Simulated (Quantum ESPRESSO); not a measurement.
# The valence band of BaZrO3 as photoemission sees it, part 18 of 18

Aim: the valence spectrum of BaZrO3 from He I to hard X-rays, and which orbitals make each feature.

Quantum ESPRESSO 7.5; DFT, PBE, plane waves, ultrasoft GBRV pseudopotentials, scalar-relativistic (the session's first sound run).

So far. Step 14 (A coarser DOS mesh: self-consistent run): The run ends at a pressure of 4.55 GPa. Step 17 (Other settings: self-consistent run: degauss = 0.01029): Against step 2 (now smearing width 0.14 eV), the free energy stays within 0.05 meV an atom and the gap on the k-mesh stays at 3.24 eV.

### 19. Projected DOS and spectra: degauss = 0.01029

Level of this step: DFT, PBE, plane waves, ultrasoft GBRV pseudopotentials, scalar-relativistic; changed: degauss = 0.01029 (Quantum ESPRESSO).

projwfc.x splits the states by atom and shell, which the spectra need, since each shell has its own cross section.

projwfc.in reads:

```
&projwfc
  prefix = 'pes'
  outdir = './tmp'
  filpdos = 'pes'
  ngauss = 0
  degauss = 0.00735
  DeltaE = 0.05
  Emin = -18.3
  Emax = 23.7
/
```

Run with:

```
> OMP_NUM_THREADS=1 mpirun -n 4 projwfc.x -nk 4 -in projwfc.in > projwfc.out
```

Output:

```text
[banner, memory and clock lines left out]
Program PROJWFC v.7.5 starts

          URL

     ./tmp/pes.save/

     IMPORTANT: XC functional enforced from input :
     Exchange-correlation= PBE
                           (   1   4   3   4   0   0   0)
     Any further DFT definition will be discarded
     Please, verify this is what you really want

     G-vector sticks info

     Check: negative core charge=   -0.000003

     negative rho (up, down):  1.573E-01 0.000E+00

     Gaussian broadening (read from input): ngauss,degauss=   0    0.007350

     Calling projwave ....

  Problem Sizes
  natomwfc =           38
  nbnd     =           34
  nkstot   =           56
  npwx     =         2176
  nkb      =           82

     Atomic states used for projection
     (read from pseudopotential files):

     state #   1: atom   1 (Ba ), wfc  1 (l=0 m= 1)
     state #   2: atom   1 (Ba ), wfc  2 (l=1 m= 1)
     state #   3: atom   1 (Ba ), wfc  2 (l=1 m= 2)
     state #   4: atom   1 (Ba ), wfc  2 (l=1 m= 3)
     state #   5: atom   1 (Ba ), wfc  3 (l=2 m= 1)
     state #   6: atom   1 (Ba ), wfc  3 (l=2 m= 2)
     state #   7: atom   1 (Ba ), wfc  3 (l=2 m= 3)
     state #   8: atom   1 (Ba ), wfc  3 (l=2 m= 4)
     state #   9: atom   1 (Ba ), wfc  3 (l=2 m= 5)
     state #  10: atom   1 (Ba ), wfc  4 (l=0 m= 1)
     state #  11: atom   1 (Ba ), wfc  5 (l=1 m= 1)
     state #  12: atom   1 (Ba ), wfc  5 (l=1 m= 2)
     state #  13: atom   1 (Ba ), wfc  5 (l=1 m= 3)
     state #  14: atom   2 (Zr ), wfc  1 (l=0 m= 1)
     state #  15: atom   2 (Zr ), wfc  2 (l=1 m= 1)
     state #  16: atom   2 (Zr ), wfc  2 (l=1 m= 2)
     state #  17: atom   2 (Zr ), wfc  2 (l=1 m= 3)
     state #  18: atom   2 (Zr ), wfc  3 (l=2 m= 1)
     state #  19: atom   2 (Zr ), wfc  3 (l=2 m= 2)
     state #  20: atom   2 (Zr ), wfc  3 (l=2 m= 3)
     state #  21: atom   2 (Zr ), wfc  3 (l=2 m= 4)
     state #  22: atom   2 (Zr ), wfc  3 (l=2 m= 5)
     state #  23: atom   2 (Zr ), wfc  4 (l=0 m= 1)
     state #  24: atom   2 (Zr ), wfc  5 (l=1 m= 1)
     state #  25: atom   2 (Zr ), wfc  5 (l=1 m= 2)
     state #  26: atom   2 (Zr ), wfc  5 (l=1 m= 3)
     state #  27: atom   3 (O  ), wfc  1 (l=0 m= 1)
     state #  28: atom   3 (O  ), wfc  2 (l=1 m= 1)
     state #  29: atom   3 (O  ), wfc  2 (l=1 m= 2)
     state #  30: atom   3 (O  ), wfc  2 (l=1 m= 3)
     state #  31: atom   4 (O  ), wfc  1 (l=0 m= 1)
     state #  32: atom   4 (O  ), wfc  2 (l=1 m= 1)
     state #  33: atom   4 (O  ), wfc  2 (l=1 m= 2)
     state #  34: atom   4 (O  ), wfc  2 (l=1 m= 3)
     state #  35: atom   5 (O  ), wfc  1 (l=0 m= 1)
     state #  36: atom   5 (O  ), wfc  2 (l=1 m= 1)
     state #  37: atom   5 (O  ), wfc  2 (l=1 m= 2)
     state #  38: atom   5 (O  ), wfc  2 (l=1 m= 3)

 k =   0.0000000000  0.0000000000  0.0000000000
==== e(   1) =   -37.06195 eV ====
     psi = 0.915*[#  14]+0.079*[#  10]+0.004*[#  23]
    |psi|^2 = 1.000
==== e(   2) =   -15.25075 eV ====
     psi = 0.892*[#   1]+0.091*[#  23]+0.016*[#  10]
    |psi|^2 = 1.000
==== e(   3) =   -15.22726 eV ====
     psi = 0.315*[#  15]+0.315*[#  16]+0.315*[#  17]+0.014*[#  28]+0.014*[#  34]
          +0.014*[#  37]+0.003*[#  24]+0.003*[#  25]+0.003*[#  26]
    |psi|^2 = 1.000
==== e(   4) =   -15.22726 eV ====
     psi = 0.315*[#  15]+0.315*[#  16]+0.315*[#  17]+0.014*[#  28]+0.014*[#  34]
          +0.014*[#  37]+0.003*[#  24]+0.003*[#  25]+0.003*[#  26]
    |psi|^2 = 1.000
==== e(   5) =   -15.22726 eV ====
     psi = 0.315*[#  15]+0.315*[#  16]+0.315*[#  17]+0.014*[#  28]+0.014*[#  34]
          +0.014*[#  37]+0.003*[#  24]+0.003*[#  25]+0.003*[#  26]
    |psi|^2 = 1.000
==== e(   6) =    -6.36837 eV ====
     psi = 0.224*[#  27]+0.224*[#  31]+0.224*[#  35]+0.147*[#  23]+0.127*[#  10]
          +0.036*[#   1]+0.016*[#  14]
    |psi|^2 = 1.000
==== e(   7) =    -6.08750 eV ====
     psi = 0.262*[#  27]+0.262*[#  31]+0.262*[#  35]+0.089*[#  18]+0.089*[#  21]
          +0.018*[#   5]+0.018*[#   8]
    |psi|^2 = 1.000
==== e(   8) =    -6.08750 eV ====
     psi = 0.262*[#  27]+0.262*[#  31]+0.262*[#  35]+0.089*[#  18]+0.089*[#  21]
          +0.018*[#   5]+0.018*[#   8]
    |psi|^2 = 1.000
==== e(   9) =    -0.39521 eV ====
     psi = 0.303*[#   2]+0.303*[#   3]+0.303*[#   4]+0.015*[#  11]+0.015*[#  12]
          +0.015*[#  13]+0.006*[#  29]+0.006*[#  30]+0.006*[#  32]+0.006*[#  33]
          +0.006*[#  36]+0.006*[#  38]+0.003*[#  24]+0.003*[#  25]+0.003*[#  26]

    |psi|^2 = 1.000
==== e(  10) =    -0.39521 eV ====
     psi = 0.303*[#   2]+0.303*[#   3]+0.303*[#   4]+0.015*[#  11]+0.015*[#  12]
          +0.015*[#  13]+0.006*[#  29]+0.006*[#  30]+0.006*[#  32]+0.006*[#  33]
          +0.006*[#  36]+0.006*[#  38]+0.003*[#  24]+0.003*[#  25]+0.003*[#  26]

    |psi|^2 = 1.000
==== e(  11) =    -0.39521 eV ====
     psi = 0.303*[#   2]+0.303*[#   3]+0.303*[#   4]+0.015*[#  11]+0.015*[#  12]
          +0.015*[#  13]+0.006*[#  29]+0.006*[#  30]+0.006*[#  32]+0.006*[#  33]
          +0.006*[#  36]+0.006*[#  38]+0.003*[#  24]+0.003*[#  25]+0.003*[#  26]

    |psi|^2 = 1.000
==== e(  12) =     8.50804 eV ====
     psi = 0.117*[#  28]+0.117*[#  34]+0.117*[#  37]+0.083*[#  29]+0.083*[#  30]
          +0.083*[#  32]+0.083*[#  33]+0.083*[#  36]+0.083*[#  38]+0.029*[#  24]
          +0.029*[#  25]+0.029*[#  26]+0.011*[#   2]+0.011*[#   3]+0.011*[#   4]
          +0.007*[#  15]+0.007*[#  16]+0.007*[#  17]+0.001*[#  11]+0.001*[#  12]
          +0.001*[#  13]
    |psi|^2 = 0.998
==== e(  13) =     8.50804 eV ====
     psi = 0.117*[#  28]+0.117*[#  34]+0.117*[#  37]+0.083*[#  29]+0.083*[#  30]
          +0.083*[#  32]+0.083*[#  33]+0.083*[#  36]+0.083*[#  38]+0.029*[#  24]
          +0.029*[#  25]+0.029*[#  26]+0.011*[#   2]+0.011*[#   3]+0.011*[#   4]
          +0.007*[#  15]+0.007*[#  16]+0.007*[#  17]+0.001*[#  11]+0.001*[#  12]
          +0.001*[#  13]
    |psi|^2 = 0.998
==== e(  14) =     8.50804 eV ====
     psi = 0.117*[#  28]+0.117*[#  34]+0.117*[#  37]+0.083*[#  29]+0.083*[#  30]
          +0.083*[#  32]+0.083*[#  33]+0.083*[#  36]+0.083*[#  38]+0.029*[#  24]
          +0.029*[#  25]+0.029*[#  26]+0.011*[#   2]+0.011*[#   3]+0.011*[#   4]
          +0.007*[#  15]+0.007*[#  16]+0.007*[#  17]+0.001*[#  11]+0.001*[#  12]
          +0.001*[#  13]
    |psi|^2 = 0.998
==== e(  15) =     8.95037 eV ====
     psi = 0.163*[#  29]+0.163*[#  30]+0.163*[#  32]+0.163*[#  33]+0.163*[#  36]
          +0.163*[#  38]
    |psi|^2 = 0.977
==== e(  16) =     8.95037 eV ====
     psi = 0.163*[#  29]+0.163*[#  30]+0.163*[#  32]+0.163*[#  33]+0.163*[#  36]
          +0.163*[#  38]
    |psi|^2 = 0.977
[...]
psi = 0.163*[#  29]+0.163*[#  30]+0.163*[#  32]+0.163*[#  33]+0.163*[#  36]
          +0.163*[#  38]
[...]
+0.048*[#  22]
[...]
+0.001*[#  15]+0.001*[#  16]+0.001*[#  17]
[...]
+0.001*[#  15]+0.001*[#  16]+0.001*[#  17]
[...]
k =   0.0000000000  0.0000000000  0.1000000000
[...]
+0.005*[#  23]
[...]
+0.001*[#  27]+0.001*[#  31]+0.001*[#  35]
[...]
+0.014*[#  37]+0.003*[#  24]+0.003*[#  25]+0.003*[#  26]
[...]
+0.014*[#  37]+0.003*[#  24]+0.003*[#  25]+0.003*[#  26]
[...]
+0.006*[#  37]+0.003*[#  11]+0.003*[#  12]+0.003*[#  13]
[...]
+0.016*[#   5]+0.016*[#   8]
[...]
+0.002*[#   1]
[...]
+0.002*[#   5]+0.002*[#   8]
[...]
+0.002*[#  10]
[...]
+0.001*[#  12]+0.001*[#  13]
[...]
+0.001*[#  12]+0.001*[#  13]
[...]
+0.003*[#   7]+0.003*[#   9]
[...]
+0.003*[#   7]+0.003*[#   9]
[...]
+0.159*[#  38]+0.012*[#   5]+0.012*[#   8]
[...]
+0.001*[#   1]
[...]
+0.006*[#  36]+0.006*[#  38]
[...]
+0.006*[#  36]+0.006*[#  38]
[...]
+0.004*[#  33]+0.004*[#  36]+0.004*[#  38]
[...]
+0.001*[#  15]+0.001*[#  16]+0.001*[#  17]
[...]
k =   0.0000000000  0.0000000000  0.2000000000
[...]
+0.009*[#  23]+0.001*[#  28]+0.001*[#  34]+0.001*[#  37]
[...]
+0.014*[#  37]+0.003*[#  24]+0.003*[#  25]+0.003*[#  26]
[...]
+0.014*[#  37]+0.003*[#  24]+0.003*[#  25]+0.003*[#  26]
[...]
+0.002*[#  27]+0.002*[#  31]+0.002*[#  35]
[...]
+0.002*[#  24]+0.002*[#  25]+0.002*[#  26]
[...]
+0.002*[#  24]+0.002*[#  25]+0.002*[#  26]
[...]
+0.150*[#  38]+0.041*[#   5]+0.041*[#   8]
[...]
+0.001*[#   9]+0.001*[#  24]+0.001*[#  25]+0.001*[#  26]
[...]
+0.001*[#   9]+0.001*[#  24]+0.001*[#  25]+0.001*[#  26]
[...]
+0.001*[#  28]+0.001*[#  34]+0.001*[#  37]
[...]
+0.001*[#  28]+0.001*[#  34]+0.001*[#  37]
[...]
+0.013*[#  38]+0.006*[#  18]+0.006*[#  21]
[...]
+0.002*[#  38]+0.002*[#   2]+0.002*[#   3]+0.002*[#   4]
[...]
+0.001*[#  32]+0.001*[#  33]+0.001*[#  36]+0.001*[#  38]
[...]
k =   0.0000000000  0.0000000000  0.3000000000
[...]
+0.014*[#  23]+0.002*[#  28]+0.002*[#  34]+0.002*[#  37]
[...]
+0.002*[#  32]+0.002*[#  33]+0.002*[#  36]+0.002*[#  38]
[...]
+0.002*[#  27]+0.002*[#  31]+0.002*[#  35]+0.001*[#   1]
[...]
k =   0.0000000000  0.0000000000  0.4000000000
[...]
psi = 0.004*[#  18]+0.004*[#  21]
[...]
k =   0.0000000000  0.0000000000 -0.5000000000
[...]
psi = 0.327*[#  19]+0.327*[#  20]+0.327*[#  22]
[...]
psi = 0.328*[#   6]+0.328*[#   7]+0.328*[#   9]
[...]
psi = 0.005*[#  18]+0.005*[#  21]
[...]
k =   0.0000000000  0.1000000000  0.1000000000
[...]
k =   0.0000000000  0.1000000000  0.2000000000
[...]
k =   0.0000000000  0.1000000000  0.3000000000
[...]
+0.001*[#  37]
[...]
+0.005*[#  21]
[...]
+0.002*[# 
[... cut ...]
 6]+0.004*[#   7]
[...]
+0.002*[#  23]
[...]
+0.002*[#  11]+0.002*[#  12]+0.002*[#  13]
[...]
+0.001*[#  15]+0.001*[#  16]+0.001*[#  17]
[...]
+0.003*[#  25]+0.003*[#  26]
[...]
+0.001*[#  16]+0.001*[#  17]
[...]
+0.006*[#   9]
[...]
+0.001*[#   2]+0.001*[#   3]+0.001*[#   4]
[...]
k =   0.3000000000  0.3000000000 -0.5000000000
[...]
+0.002*[#  26]+0.001*[#   5]+0.001*[#   8]
[...]
+0.001*[#  23]
[...]
+0.002*[#  31]+0.002*[#  35]
[...]
+0.004*[#   3]+0.004*[#   4]
[...]
+0.016*[#   9]+0.014*[#  15]+0.014*[#  16]+0.014*[#  17]
[...]
+0.002*[#   5]+0.002*[#   8]
[...]
+0.008*[#  36]+0.008*[#  38]
[...]
+0.007*[#  33]+0.007*[#  36]+0.007*[#  38]+0.001*[#  23]
[...]
+0.002*[#  12]+0.002*[#  13]+0.002*[#   5]+0.002*[#   8]
[...]
+0.001*[#  11]+0.001*[#  12]+0.001*[#  13]
[...]
+0.001*[#  33]+0.001*[#  36]+0.001*[#  38]
[...]
+0.003*[#  17]
[...]
+0.008*[#  12]+0.008*[#  13]
[...]
+0.001*[#  18]+0.001*[#  21]
[...]
+0.002*[#  26]+0.002*[#   2]+0.002*[#   3]+0.002*[#   4]
[...]
+0.002*[#  22]
[...]
+0.001*[#  37]
[...]
psi = 0.153*[#  19]+0.153*[#  20]+0.153*[#  22]+0.067*[#   6]+0.067*[#   7]
[...]
+0.008*[#  13]+0.006*[#  24]+0.006*[#  25]+0.006*[#  26]
    |psi|^2 = 0.987
==== e(  23) =    16.26272 eV ====
     psi = 0.224*[#  19]+0.224*[#  20]+0.224*[#  22]+0.075*[#   5]+0.075*[#   8]
[...]
+0.024*[#  38]+0.001*[#  11]+0.001*[#  12]+0.001*[#  13]
    |psi|^2 = 0.974
==== e(  24) =    16.84344 eV ====
     psi = 0.254*[#   6]+0.254*[#   7]+0.254*[#   9]+0.030*[#  27]+0.030*[#  31]
[...]
|psi|^2 = 0.975
==== e(  25) =    17.36650 eV ====
     psi = 0.208*[#   6]+0.208*[#   7]+0.208*[#   9]+0.061*[#  19]+0.061*[#  20]
[...]
+0.001*[#  15]+0.001*[#  16]+0.001*[#  17]
    |psi|^2 = 0.991
==== e(  26) =    17.55584 eV ====
     psi = 0.146*[#   6]+0.146*[#   7]+0.146*[#   9]+0.092*[#  19]+0.092*[#  20]
[...]
+0.004*[#  26]+0.002*[#   2]+0.002*[#   3]+0.002*[#   4]+0.001*[#   1]
          +0.001*[#  15]+0.001*[#  16]+0.001*[#  17]
    |psi|^2 = 0.988
==== e(  27) =    17.93963 eV ====
     psi = 0.359*[#   5]+0.359*[#   8]+0.028*[#  29]+0.028*[#  30]+0.028*[#  32]
          +0.028*[#  33]+0.028*[#  36]+0.028*[#  38]+0.022*[#  19]+0.022*[#  20]
          +0.022*[#  22]+0.002*[#   2]+0.002*[#   3]+0.002*[#   4]
    |psi|^2 = 0.956
==== e(  28) =    18.82194 eV ====
     psi = 0.363*[#   5]+0.363*[#   8]+0.042*[#   6]+0.042*[#   7]+0.042*[#   9]
          +0.010*[#  29]+0.010*[#  30]+0.010*[#  32]+0.010*[#  33]+0.010*[#  36]
          +0.010*[#  38]+0.008*[#  10]+0.003*[#  11]+0.003*[#  12]+0.003*[#  13]
          +0.001*[#  19]+0.001*[#  20]+0.001*[#  22]+0.001*[#   1]
    |psi|^2 = 0.935
==== e(  29) =    19.81157 eV ====
     psi = 0.071*[#  11]+0.071*[#  12]+0.071*[#  13]+0.014*[#  24]+0.014*[#  25]
          +0.014*[#  26]+0.003*[#  23]+0.002*[#  29]+0.002*[#  30]+0.002*[#  32]
          +0.002*[#  33]+0.002*[#  36]+0.002*[#  38]+0.001*[#  14]+0.001*[#   2]
          +0.001*[#   3]+0.001*[#   4]+0.001*[#  15]+0.001*[#  16]+0.001*[#  17]
          +0.001*[#  18]+0.001*[#  21]+0.001*[#  28]+0.001*[#  34]+0.001*[#  37]

    |psi|^2 = 0.286
==== e(  30) =    20.29596 eV ====
     psi = 0.106*[#  23]+0.029*[#  24]+0.029*[
```

Elapsed: 2.4 s, on 4 MPI ranks of Intel Xeon at 2.80GHz (Skylake/Cascade Lake), shared host; 9 s of CPU time.

Numbers from this step:

* share of occupied states in no projected shell: 0.0029 of the occupied states in the window

The gap from the DOS mesh moves by 0.00 eV at most against the base run, so this change doesn't matter for them.

### 20. Other settings: self-consistent run

Against step 2, at the same geometry, the k-mesh and the solver change.

This step: DFT, PBE, plane waves, ultrasoft GBRV pseudopotentials, scalar-relativistic; changed: K_POINTS = [3, 3, 3], diagonalization = "ppcg" (Quantum ESPRESSO 7.5).

Other settings are tried.

scf.in reads:

```
&control
  calculation = 'scf'
  prefix = 'pes'
  outdir = './tmp'
  pseudo_dir = './pp'
  tprnfor = .true.
  tstress = .true.
/
&system
  ibrav = 0
  nat = 5
  ntyp = 3
  ecutwfc = 40.0
  ecutrho = 200.0
  occupations = 'smearing'
  nbnd = 34
  smearing = 'fd'
  degauss = 0.00147
/
&electrons
  conv_thr = 3e-08
  mixing_beta = 0.5
  electron_maxstep = 120
  diagonalization = 'ppcg'
/
ATOMIC_SPECIES
Ba 137.3270 ba_pbe_v1.uspp.F.UPF
Zr 91.2240 zr_pbe_v1.uspp.F.UPF
O 15.9990 o_pbe_v1.2.uspp.F.UPF
CELL_PARAMETERS angstrom
 4.191340000 0.000000000 0.000000000
 0.000000000 4.191340000 0.000000000
 0.000000000 0.000000000 4.191340000
ATOMIC_POSITIONS crystal
Ba 0.000000000 0.000000000 0.000000000
Zr 0.500000000 0.500000000 0.500000000
O 0.500000000 0.500000000 0.000000000
O 0.500000000 0.000000000 0.500000000
O 0.000000000 0.500000000 0.500000000
K_POINTS automatic
3 3 3 0 0 0
```

Run with:

```
> OMP_NUM_THREADS=1 mpirun -n 4 pw.x -nk 2 -in scf.in > scf.out
```

Output:

```text
[banner, memory and clock lines left out]
Program PWSCF v.7.5 starts

          URL

 %%%%%%%%%%%%%%%%%%%%%%%%%%%%%%%%%%%%%%%%%%%%%%%%%%%%%%%%%%%%%%%%%%%%%%%%%%%%%%
     Error in routine iosys (1):
     PPCG diagonalization not supported anymore (Dec. 2024)
 %%%%%%%%%%%%%%%%%%%%%%%%%%%%%%%%%%%%%%%%%%%%%%%%%%%%%%%%%%%%%%%%%%%%%%%%%%%%%%

     stopping ...
MPI_ABORT was invoked on rank 3 in communicator MPI_COMM_WORLD
  Errorcode: 1

NOTE: invoking MPI_ABORT causes Open MPI to kill all MPI processes.
You may or may not see output from other processes, depending on
exactly when Open MPI kills them.

"abort". This may have caused other processes in the application to be
terminated by signals sent by prterun (as reported here).
```

It took 0.63 s on 4 MPI ranks.

The program refused the input before any cycle.

### 21. Outcome

```json
{"least gap on the mesh and the path": "3.23 eV", "strongest listed peak within 13 eV of the zero, at 1486.7 eV": "10.3 eV binding, mostly Ba 5p", "strongest listed peak within 13 eV of the zero, at 21.2 eV": "2.2 eV binding, mostly O 2p", "Ba 5d centre of the filled part": "-5.99 eV (1.0 states an atom)", "Zr 4d centre of the filled part": "-5.28 eV (2.3 states an atom)", "PBE": "gap 3.23 eV, highest Al Kα peak within 13 eV at 10.3 eV (Ba 5p)", "spin–orbit": "gap 3.19 eV, highest Al Kα peak within 13 eV at 9.8 eV (Ba 5p)", "PBEsol": "gap 3.15 eV, highest Al Kα peak within 13 eV at 10.3 eV (Ba 5p)", "coarse-dos": "gap 3.23 eV on a coarse mesh, an upper bound, highest Al Kα peak within 13 eV at 10.3 eV (Ba 5p)", "other settings": "gap 3.23 eV, highest Al Kα peak within 13 eV at 10.3 eV (Ba 5p)"}
```

In words: BaZrO3 is an insulator or semiconductor at the base level (gap 3.23 eV), and its valence spectrum changes with photon energy as the shells' cross sections do. At 21.2 eV the valence spectrum has its highest listed peaks within 8.85 eV at 0.8 eV (O 2p), 2.2 eV (O 2p) and 3.4 eV (O 2p). At 1486.7 eV the valence spectrum has its highest listed peak within 13 eV at 10.3 eV (Ba 5p), and the deeper Zr 4p line at 25.3 eV is higher still (without the spin–orbit splitting that a measurement shows). The shell named is the one with most of the intensity, cross sections included, not always the one with most states there. In the main run, from 1486.7 eV towards hard X-rays the Ba 5s share grows by 15 points, as its cross section falls more slowly with photon energy than those of the shells it gains on. With spin-orbit coupling on, the gap moves from 3.23 to 3.19 eV. With spin-orbit coupling on, the gap on the path moves from 3.23 to 3.19 eV. With PBEsol, the gap moves from 3.23 to 3.15 eV. With PBEsol, the gap on the path moves from 3.23 to 3.15 eV. At 21.2 eV the area is led by O 2p (79 %), at 9251.7 eV by Ba 5p (36 %), a shell that the model's window at 21.2 eV leaves out. Kohn–Sham levels aren't quasiparticle energies, so peak positions are approximate. Each run has its own recipe for the spectra (widths, photon energies, in some runs the light), so peak heights and places can differ between runs for that reason too. Semilocal Kohn–Sham gaps are too small as a rule.

[Logs are printed without paths, hosts, clocks, repeated set-up lines and the standing remarks that a program may print on its own settings, such as how far it seeks lower states.]

[Hosts, paths, dates, database ids (printed as entryN), source tags and the programs' standing remarks are cut or masked in the printed files.]

[Maps of the electrostatic potential energy from the unnamed code leave out the sawtooth potential of an applied field or a dipole correction, so their vacuum need not be flat; work functions include it.]

[Peak lists hold at most the 14 tallest peaks of each spectrum; further lines can be left out.]
